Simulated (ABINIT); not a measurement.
# TlBr (Fm-3m): one start, several treatments of the self-energy, part 2 of 2

How much does the gap of TlBr (Fm-3m) depend on the approximation to the self-energy?

ABINIT 10.8.3; LDA and many-body steps on it, plane waves. Known limits of the many-body steps: not at the basis limit; exchange with frozen shells missing; no spin-orbit coupling.

So far. Step 3 (Screening, 4×4×4 mesh, 113 bands, screening to 152.4 eV): Local fields lower ε∞ by 18 %. Step 4 (One-shot SEX): The gap on the mesh goes from 1.96 eV to 1.70 eV, a correction of −0.26 eV.

## (5) One-shot COHSEX

This step: one-shot COHSEX on LDA, plane waves, norm-conserving pseudopotentials.

run.abi

```
acell 3*1.0 Angstrom
rprim 
  0.000000000000 3.342041763500 3.342041763500
  3.342041763500 -0.000000000000 3.342041763500
  3.342041763500 3.342041763500 0.000000000000
ntypat 2
znucl 81 35
natom 2
typat 1 2
xred 
  0.000000000000 0.000000000000 0.000000000000
  0.500000000000 0.500000000000 0.500000000000
pp_dirpath "pseudos"
pseudos "Tl.upf, Br.upf"
ecut 27
ngkpt 4 4 4
nshiftk 1
shiftk 0 0 0
kptopt 1
chksymbreak 0
istwfk *1
occopt 1
irdwfk 1
optdriver 4
nband 113
gwcalctyp 7
ecutsigx 27
symsigma 1
nkptgw 2
kptgw 
  0.5000000000 0.0000000000 0.0000000000
  0.0000000000 0.0000000000 0.0000000000
bdgw 
  8 13
  8 13
ecuteps 5.6
irdscr 1
indata_prefix "in"
outdata_prefix "out"
tmpdata_prefix "tmp"
```

Launch:

```console
OMP_NUM_THREADS=1 mpirun -n 4 abinit run.abi > log
```

Numbers of over 12 decimals in the logs are rounded to 6 here.

The log of the run:

```text
.Version 10.8.3 of ABINIT. v10.8.2 released Aug 2026.

 Symmetries : space group Fm -3 m (#225); Bravais cF (face-center cubic)
[... echo of the input left out ...]
== DATASET  1 ==================================================================
-   mpi_nproc: 4, omp_nthreads: 1 (-1 if OMP is not activated)

--- !DatasetInfo
iteration_state: {dtset: 1, }
dimensions: {natom: 2, nkpt: 8, mband: 113, nsppol: 1, nspinor: 1, nspden: 1, mpw: 3389, }
cutoff_energies: {ecut:  27.0, pawecutdg:  -1.0, }
electrons: {nelect:   2.00000000E+01, charge:   0.00000000E+00, occopt:   1.00000000E+00, tsmear:   1.00000000E-02, }

 SIGMA: Calculation of the GW corrections

 Based on a program developped by R.W. Godby, V. Olevano, G. Onida, and L. Reining.
 Incorporated in ABINIT by V. Olevano, G.-M. Rignanese, and M. Torrent.
.Using double precision arithmetic ; gwpc =  8

[... cell and pseudopotentials left out ...]
--------------------------------------------------------------------------------

 ==== K-mesh for the wavefunctions ====
 Number of points in the irreducible wedge :     8
[... list of points left out ...]
 Together with 48 symmetry operations and time-reversal symmetry
 yields    64 points in the full Brillouin Zone.

 ==== Q-mesh for screening function ====
 Number of points in the irreducible wedge :     8
[... list of points left out ...]
 Together with 48 symmetry operations and time-reversal symmetry
 yields    64 points in the full Brillouin Zone.

 vcoul_init : cutoff-mode = AUXILIARY_FUNCTION
 q-points for optical limit:   1
     1)      0.000010    0.000020    0.000030
 setmesh: FFT mesh size selected  =    45x   45x   45
          total number of points  =        91125

 Number of electrons calculated from density =   20.0000; Expected =   20.0000
[...]
number of omega for Sigma on real axis              0
 max omega for Sigma on real axis  [eV]           0.00
 zcut for avoiding poles [eV]                     0.10

 EPSILON^-1 parameters (SCR file):
 dimension of the eps^-1 matrix on file            331
 dimension of the eps^-1 matrix used               331
 number of plane-waves for wavefunctions          3383
 number of bands                                   113
 number of q-points in IBZ                           8
 number of frequencies                               2
 number of real frequencies                          1
 number of imag frequencies                          1

 matrix elements of self-energy operator (all in [eV])

 Perturbative Calculation

--- !SelfEnergy_ee
iteration_state: {dtset: 1, }
kpoint     : [   0.500,    0.000,    0.000, ]
spin       : 1
KS_gap     :    1.960
QP_gap     :    4.744
Delta_QP_KS:    2.784
data: !SigmaeeData |
     Band     E0 <VxcDFT>   SigX SigC(E0)      Z dSigC/dE  Sig(E)    E-E0       E
        8  -0.517 -12.650 -16.233   0.341   1.000   0.000 -15.893  -3.243  -3.760
        9  -0.517 -12.650 -16.233   0.341   1.000   0.000 -15.893  -3.243  -3.760
       10   0.887 -13.283 -15.695  -0.844   1.000   0.000 -16.539  -3.255  -2.369
[...]
--- !SelfEnergy_ee
iteration_state: {dtset: 1, }
kpoint     : [   0.000,    0.000,    0.000, ]
spin       : 1
KS_gap     :    7.607
QP_gap     :   10.839
Delta_QP_KS:    3.232
data: !SigmaeeData |
     Band     E0 <VxcDFT>   SigX SigC(E0)      Z dSigC/dE  Sig(E)    E-E0       E
[...]
12   6.931 -10.130  -6.056  -4.136   1.000   0.000 -10.192  -0.062   6.869
       13   6.931 -10.130  -6.056  -4.136   1.000   0.000 -10.192  -0.062   6.869

== END DATASET(S) ==============================================================
================================================================================

 -outvars: echo values of variables after computation  --------
           etotal      0.0000000000E+00
            nband         113
             nkpt           8
          spgroup         225
 [... the other variables as echoed above ...]

 Calculation completed.
```

It took 3.4 s on 4 MPI ranks of Arm Neoverse V1, shared host; peak memory 0.71 GiB.

This step gave:

| Property | Result |
| --- | --- |
| quasiparticle gap on the points computed | 4.744 eV |
| starting gap on the mesh | 1.960 eV |
| k of the valence top | 0.5, 0, 0 |
| k of the conduction bottom | 0.5, 0, 0 |
| Z at the valence top | 1 |
| Z at the conduction bottom | 1 |
| least direct quasiparticle gap on the computed points | 4.744 eV |

Against one-shot SEX in ABINIT (4×4×4 mesh, 113 bands, screening to 152.4 eV, static), the gap moves by +3.045 eV.

## (6) One-shot Hartree-Fock

This step: one-shot Hartree-Fock on LDA, plane waves, norm-conserving pseudopotentials.

Changes to run.abi since step 5:

```diff
@@ -24,4 +24,4 @@
 optdriver 4
-nband 113
-gwcalctyp 7
+nband 14
+gwcalctyp 5
 ecutsigx 27
@@ -35,4 +35,3 @@
   8 13
-ecuteps 5.6
-irdscr 1
+ixc_sigma 40
 indata_prefix "in"
```

The log of the run:

```text
.Version 10.8.3 of ABINIT. v10.8.2 released Aug 2026.

 Symmetries : space group Fm -3 m (#225); Bravais cF (face-center cubic)
[... echo of the input left out ...]
== DATASET  1 ==================================================================
-   mpi_nproc: 4, omp_nthreads: 1 (-1 if OMP is not activated)

--- !DatasetInfo
iteration_state: {dtset: 1, }
dimensions: {natom: 2, nkpt: 8, mband: 14, nsppol: 1, nspinor: 1, nspden: 1, mpw: 3389, }
cutoff_energies: {ecut:  27.0, pawecutdg:  -1.0, }
[...]
Band     E0 <VxcDFT>   SigX SigC(E0)      Z dSigC/dE  Sig(E)    E-E0       E
[...]
12   6.931 -10.130  -6.056   0.000   1.000   0.000  -6.056   4.074  11.005
       13   6.931 -10.130  -6.056   0.000   1.000   0.000  -6.056   4.074  11.005

== END DATASET(S) ==============================================================
================================================================================

 -outvars: echo values of variables after computation  --------
           etotal      0.0000000000E+00
            nband          14
             nkpt           8
          spgroup         225
 [... the other variables as echoed above ...]

 Calculation completed.
```

The job ended after 3 s (4 MPI ranks; peak memory 0.32 GiB).

Numbers from this step:

```yaml
quasiparticle_gap_on_the_points_computed: 7.654 eV
starting_gap_on_the_mesh: 1.960 eV
k_of_the_valence_top: 0.5, 0, 0
k_of_the_conduction_bottom: 0.5, 0, 0
least_direct_quasiparticle_gap_on_the_computed_points: 7.654 eV
```

Against one-shot SEX in ABINIT (4×4×4 mesh, 113 bands, screening to 152.4 eV, static), the gap moves by +5.955 eV.

## (7) Side by side

Times are wall times on 4 MPI ranks of Arm Neoverse V1, shared host, good to a factor of about two. A run's time includes the screening step that it read.

```
                  run   mesh  bands  screening cutoff (eV)  DFT gap (eV)  gap on the mesh (eV)  direct (eV)  ε∞ used  time
         one-shot SEX  4×4×4    113                  152.4         1.960                 1.699        1.699     5.17  37 s
      one-shot COHSEX  4×4×4    113                  152.4         1.960                 4.744        4.744     5.17  37 s
one-shot Hartree-Fock  4×4×4      -                      -         1.960                 7.654        7.654        -   3 s
```

## (8) Summary of results

```
one-shot SEX          : 1.699 eV
one-shot COHSEX       : 4.744 eV
one-shot Hartree-Fock : 7.654 eV
known limits          : not at the basis limit; exchange with frozen shells missing; no spin-orbit coupling
```

What this shows: One-shot COHSEX: +3.045 eV against one-shot SEX. One-shot Hartree-Fock: +5.955 eV against one-shot SEX. Static COHSEX lies above G0W0: it lacks the factor Z and overstates the Coulomb hole of the filled states. Bands and cutoff are finite, so the gap is not at the basis limit. The miss can reach some tenths of an eV and take either sign; the mesh is an error of its own. In the one-shot SEX runs levels were corrected at 2 k points alone, so a gap called «on the mesh» is the least over those, and an edge elsewhere would be missed. Where an edge is built on 6p states of lead, bismuth or thallium, scalar-relativistic gaps usually stand too wide, by a few tenths to over one eV. The norm-conserving file of at least one element keeps a d shell over frozen s and p shells of the same row. Exchange with those shells is missing from the self-energy, an error of 0.3 to 0.9 eV in cases checked, whose sign depends on which edge lies on those atoms. The many-body steps are scalar-relativistic: spin-orbit coupling is not in them.

[Paths, hosts, dates, memory and timing lines, banners, echoed tables and standing remarks are left out of the program output.]

[Logs are printed without paths, hosts, clocks, repeated set-up lines and the standing remarks that a program may print on its own settings, such as how far it seeks lower states.]

[Runs of the session that timed out or met a known fault of the program may be left out.]

[Hosts, paths, dates, database ids (printed as entryN), source tags and the programs' standing remarks are cut or masked in the printed files.]

[G0W0 gaps are taken among the corrected bands and points alone; a level outside them can change the order at an edge.]

[Where the unnamed code stands beside ABINIT at settings called matched, ABINIT's density can come from a denser mesh and the files from another edition; pairs whose starting gaps differed by over 0.03 eV were left out, so agreement reads better than it is.]
